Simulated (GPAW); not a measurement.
## Dielectric function and optical constants of Cu3N

Wanted: where Cu3N starts to absorb, how strongly, and its refractive index. The cell comes from an older database entry, whose edges can differ from later determinations, mostly by under a per cent.

Method: DFT, LDA, plane-wave PAW (GPAW data sets), scalar-relativistic, RPA, optical limit, in GPAW 26.7.0.

Report form: the programs' logs are mostly left out.

The database entry behind the starting cell differs from later determinations by our own check (0.1 to 0.3 % short, probably kX units), so it need not match the best structure at ambient conditions.

## (1) The starting structure

It takes space group Pm-3m (No. 221, cubic). The conventional cell has a = 3.807 Å, b = 3.807 Å, c = 3.807 Å, α = 90.00°, β = 90.00°, γ = 90.00°. Nearest to Cu lie 2 N at 1.90 Å. Nearest to N lie 6 Cu at 1.90 Å. Farther neighbours and most contacts between anions are not listed.

## (2) Ground state

First the ground state: is it a metal or has it a gap?

This step: DFT, LDA, plane-wave PAW (GPAW data sets), scalar-relativistic, ground state (GPAW 26.7.0).

Contents of gs.py:

```python
from ase import Atoms
from ase.dft.bandgap import bandgap
from gpaw import GPAW, PW, FermiDirac

atoms = Atoms(['Cu', 'Cu', 'Cu', 'N'],
              cell=[[3.807000000000, 0.000000000000, 0.000000000000],
                    [0.000000000000, 3.807000000000, 0.000000000000],
                    [0.000000000000, 0.000000000000, 3.807000000000]],
              scaled_positions=[[0.000000000000, 0.000000000000, 0.500000000000],
                                [0.000000000000, 0.500000000000, 0.000000000000],
                                [0.500000000000, 0.000000000000, 0.000000000000],
                                [0.000000000000, 0.000000000000, 0.000000000000]],
              pbc=[True, True, True])
atoms.calc = GPAW(mode=PW(400), xc='LDA', kpts={'size': (6, 6, 6), 'gamma': True},
                  occupations=FermiDirac(0.05), maxiter=150, txt='gs.txt')
print('energy (eV)', atoms.get_potential_energy())
print('Fermi level (eV)', atoms.calc.get_fermi_level())
print('valence electrons', atoms.calc.get_number_of_electrons())
print('gap (eV)', bandgap(atoms.calc, output=None)[0])
print('direct gap (eV)', bandgap(atoms.calc, direct=True, output=None)[0])
atoms.calc.write('gs.gpw')
```

Launch:

```bash
$ OMP_NUM_THREADS=1 python gs.py
```

It took 19 s on 1 thread of Arm Neoverse N1, shared host; peak memory 0.14 GiB.

Read-outs, printed or worked out from the files:

* energy: -19.55 eV
* Fermi energy: 5.248 eV
* gap on the k-mesh: 0.1625 eV
* direct gap on the mesh: 0.7015 eV
* electrons: 38

There is a gap, 0.16 eV on this mesh (points off the mesh can give less), so no carriers' term is needed.

## (3) Bands for the response

At the fixed density, many empty bands are solved on the mesh of the response, since the spectrum sums over them.

This step: DFT, LDA, plane-wave PAW (GPAW data sets), scalar-relativistic, bands at fixed density (GPAW 26.7.0).

Contents of nscf.py:

```python
from ase.dft.bandgap import bandgap
from gpaw import GPAW, FermiDirac

calc = GPAW('gs.gpw').fixed_density(kpts={'size': (8, 8, 8), 'gamma': True}, nbands=53, convergence={'bands': 47},
                                    occupations=FermiDirac(0.001), txt='nscf.txt')
print('gap (eV)', bandgap(calc, output=None)[0])
print('direct gap (eV)', bandgap(calc, direct=True, output=None)[0])
print('top band over the Fermi level (eV)', min(calc.get_eigenvalues(kpt=k)[46] for k in range(len(calc.get_ibz_k_points()))) - calc.get_fermi_level())
calc.write('full.gpw', mode='all')
```

Launch:

```bash
$ OMP_NUM_THREADS=1 python nscf.py
```

The job ended after 71 s (1 thread; peak memory 0.18 GiB).

Read-outs, printed or worked out from the files:

* direct gap on the mesh: 0.6879 eV

## (4) Dielectric function, RPA

Transitions between filled and empty bands, summed over the zone, give the optical response, so mesh, band count and broadening shape it.

The induced potential is part of this response.

This step: DFT, LDA, plane-wave PAW (GPAW data sets), scalar-relativistic, RPA, optical limit (GPAW 26.7.0).

Contents of df.py:

```python
from gpaw.response.df import DielectricFunction

df = DielectricFunction('full.gpw', frequencies={'type': 'nonlinear', 'domega0': 0.03, 'omega2': 8},
                        ecut=50,
                        eta=0.15,
                        nbands=47,
                        txt='df.txt')
for direction in ['x']:
    df.get_dielectric_function(xc='RPA', direction=direction, filename=f'df_{direction}.csv')
```

Launch:

```bash
$ OMP_NUM_THREADS=1 python df.py
```

Wall time 14 s (1 thread); peak memory 0.23 GiB.

Read-outs, printed or worked out from the files:

| Item | Value |
| --- | --- |
| electronic dielectric constant ε∞, mean over x, y and z (by symmetry where fewer were run) | 16.89 |
| centre of weight of the strongest loss peak in the window | 15.80 eV |

Sum at mesh points, not converged in k; values under the direct gap are tails of Lorentzian lines. The Im ε, E ∥ x by photon energy; read off at these points:

photon energy (eV), Im ε, E ∥ x and a bar:
```
     0.00        0.0 
     0.50        2.6 ####
     0.78        9.0 #############
     1.00        7.6 ###########
     1.31       21.0 ##############################
     1.50       14.3 ####################
     2.00        6.0 #########
     2.50       10.5 ###############
     2.59       11.4 ################
     3.00        5.6 ########
     3.50        9.0 #############
     3.68       10.2 ###############
     4.00        6.1 #########
     4.50        4.3 ######
     5.00        4.6 #######
     5.50        4.1 ######
     6.00        4.6 #######
     6.50        4.0 ######
     7.00        3.9 ######
     7.50        3.1 ####
     8.00        2.8 ####
     8.50        3.2 #####
     9.00        3.1 ####
     9.50        2.7 ####
    10.00        2.4 ###
    10.50        2.1 ###
    11.00        1.5 ##
    11.50        1.3 ##
    12.00        1.3 ##
    12.50        1.4 ##
    13.00        1.2 ##
    13.50        1.0 #
    14.00        0.9 #
    14.50        0.8 #
    15.00        0.7 #
    15.50        0.7 #
    16.00        0.6 #
    16.50        0.4 #
    17.00        0.4 #
    17.50        0.4 #
    18.00        0.5 #
    18.50        0.5 #
    19.00        0.4 #
    19.50        0.4 #
    20.00        0.5 #
    20.50        0.5 #
    21.00        0.5 #
    21.50        0.5 #
    22.00        0.6 #
    22.50        0.7 #
    23.00        0.5 #
    23.50        0.6 #
    24.00        0.5 #
    24.50        0.4 #
    25.00        0.4 #
    25.50        0.4 #
    26.00        0.4 #
    26.50        0.3 #
```

The reflectivity at normal incidence, E ∥ x has structure finer than the step of the table below, so its rows give means over 1 eV, whole bins alone (the curve runs from 0 to 26.8 eV). Peaks (eV: height): 1.3: 49.6, 2.6: 40.1, 3.8: 42.4, 6.3: 28.2, 10.9: 31.7, 13.0: 24.6.

Sum at mesh points, not converged in k. Reflectivity at normal incidence, E ∥ x against photon energy; means over each step:

```csv
photon energy (eV),"reflectivity at normal incidence, E ∥ x (%)"
1,43.7
2,32.9
3,32.2
4,34.4
5,25.0
6,25.4
7,25.8
8,22.3
9,24.0
10,26.9
11,28.8
12,18.8
13,21.4
14,18.7
15,15.0
16,13.2
17,6.51
18,4.07
19,3.20
20,2.44
21,3.03
22,3.42
23,4.48
24,4.59
25,3.67
26,2.82
```

The Im ε, E ∥ x has structure finer than the step of the table below, so its rows give means over 1 eV, whole bins alone (the curve runs from 0 to 26.8 eV). Peaks (eV: height): without local fields 1.3: 22.2, 2.6: 12.3, 3.7: 10.6; with local fields 1.3: 21.0, 2.6: 11.4, 3.7: 10.2.

Sum at mesh points, not converged in k; values under the direct gap are tails of Lorentzian lines. Im ε, E ∥ x against photon energy; means over each step:

| photon energy (eV) | without local fields | with local fields |
| --- | --- | --- |
| 1 | 12.0 | 11.3 |
| 2 | 8.75 | 8.15 |
| 3 | 8.39 | 7.87 |
| 4 | 7.02 | 6.75 |
| 5 | 4.79 | 4.58 |
| 6 | 4.54 | 4.43 |
| 7 | 3.77 | 3.67 |
| 8 | 3.17 | 3.02 |
| 9 | 3.19 | 2.90 |
| 10 | 2.66 | 2.46 |
| 11 | 1.72 | 1.58 |
| 12 | 1.56 | 1.28 |
| 13 | 1.37 | 1.20 |
| 14 | 1.10 | 0.900 |
| 15 | 0.853 | 0.718 |
| 16 | 0.619 | 0.568 |
| 17 | 0.486 | 0.419 |
| 18 | 0.528 | 0.453 |
| 19 | 0.524 | 0.439 |
| 20 | 0.598 | 0.480 |
| 21 | 0.634 | 0.558 |
| 22 | 0.681 | 0.614 |
| 23 | 0.588 | 0.575 |
| 24 | 0.534 | 0.519 |
| 25 | 0.415 | 0.410 |
| 26 | 0.371 | 0.368 |

The loss function −Im 1/ε at q → 0, E ∥ x has structure finer than the step of the table below, so its rows give means over 1 eV, whole bins alone (the curve runs from 0 to 26.8 eV). Peaks (eV: height): 16.3: 1.96, 24.0: 1.03.

Sum at mesh points, not converged in k; values under the direct gap are tails of Lorentzian lines. Loss function −Im 1/ε at q → 0, E ∥ x against energy loss; means over each step:

energy loss (eV), loss function −Im 1/ε at q → 0, E ∥ x and a bar:
```
        1       0.03 
        2       0.08 #
        3       0.10 #
        4       0.16 ##
        5       0.20 ###
        6       0.22 ###
        7       0.27 #####
        8       0.33 ######
        9       0.34 ######
       10       0.39 #######
       11       0.57 ##########
       12       0.77 ##############
       13       0.83 ###############
       14       1.11 ####################
       15       1.37 #########################
       16       1.64 ##############################
       17       1.30 ########################
       18       0.94 #################
       19       0.81 ###############
       20       0.66 ############
       21       0.71 #############
       22       0.71 #############
       23       0.89 ################
       24       0.96 #################
       25       0.90 ################
       26       0.77 ##############
```

From ε follow the optical constants at some laser and lamp lines:

```csv
wavelength (nm),n,k,R (%),1/α
800,2.60,2.341,43.6,27 nm
532,2.97,1.498,34.0,28 nm
405,2.57,1.218,27.7,26 nm
365,2.58,1.561,32.4,19 nm
308,1.63,1.828,36.5,13 nm
248,1.72,1.323,24.8,15 nm
193,1.48,1.429,27.7,11 nm
```

Below the direct gap, k and the depth come from the tails of the Lorentzian lines, not from transitions.

Rows near the edge hang on the gap, which this functional as a rule makes too small, and phonon-assisted absorption is left out.

## (5) Summary of results

- electronic dielectric constant ε∞, mean over x, y and z (by symmetry where fewer were run) (RPA): 16.9
- centre of weight of the strongest loss peak in the window, first axis: 15.8 eV

In words: At this level (LDA, RPA) Cu3N has ε∞ = 16.9 and n = 4.18 at 1550 nm. On the mesh the gap is 0.16 eV and the least direct gap 0.69 eV, so on this mesh the band edges lie at different points. Local fields change the static value along x from 17.85 to 16.89 (-5 %). Excitons and phonon-assisted transitions are missing; LDA gaps are as a rule too small, which pulls the onset down and ε∞ up. The curves end at 27 eV, about where the summed bands run out. The gap is small and seen on the mesh alone; bands may touch between the points, and no carriers' term was added. In this version of GPAW the matrix elements of the optical limit are incomplete, which can lower ε − 1 by up to a tenth where first-row anions or d states rule, and shift it by more in d metals. The sum runs over mesh points 0.21 Å⁻¹ apart with no interpolation, so peaks are partly noise of the mesh; over so small a direct gap single mesh points weigh heavily, so ε∞, n and their changes from run to run can be far off.

[Machine, clock and banner lines and Python warnings are left out of the logs.]

[Logs are printed without paths, hosts, clocks, repeated set-up lines and the standing remarks that a program may print on its own settings, such as how far it seeks lower states.]

[Hosts, paths, dates, database ids (printed as entryN), source tags and the programs' standing remarks are cut or masked in the printed files.]
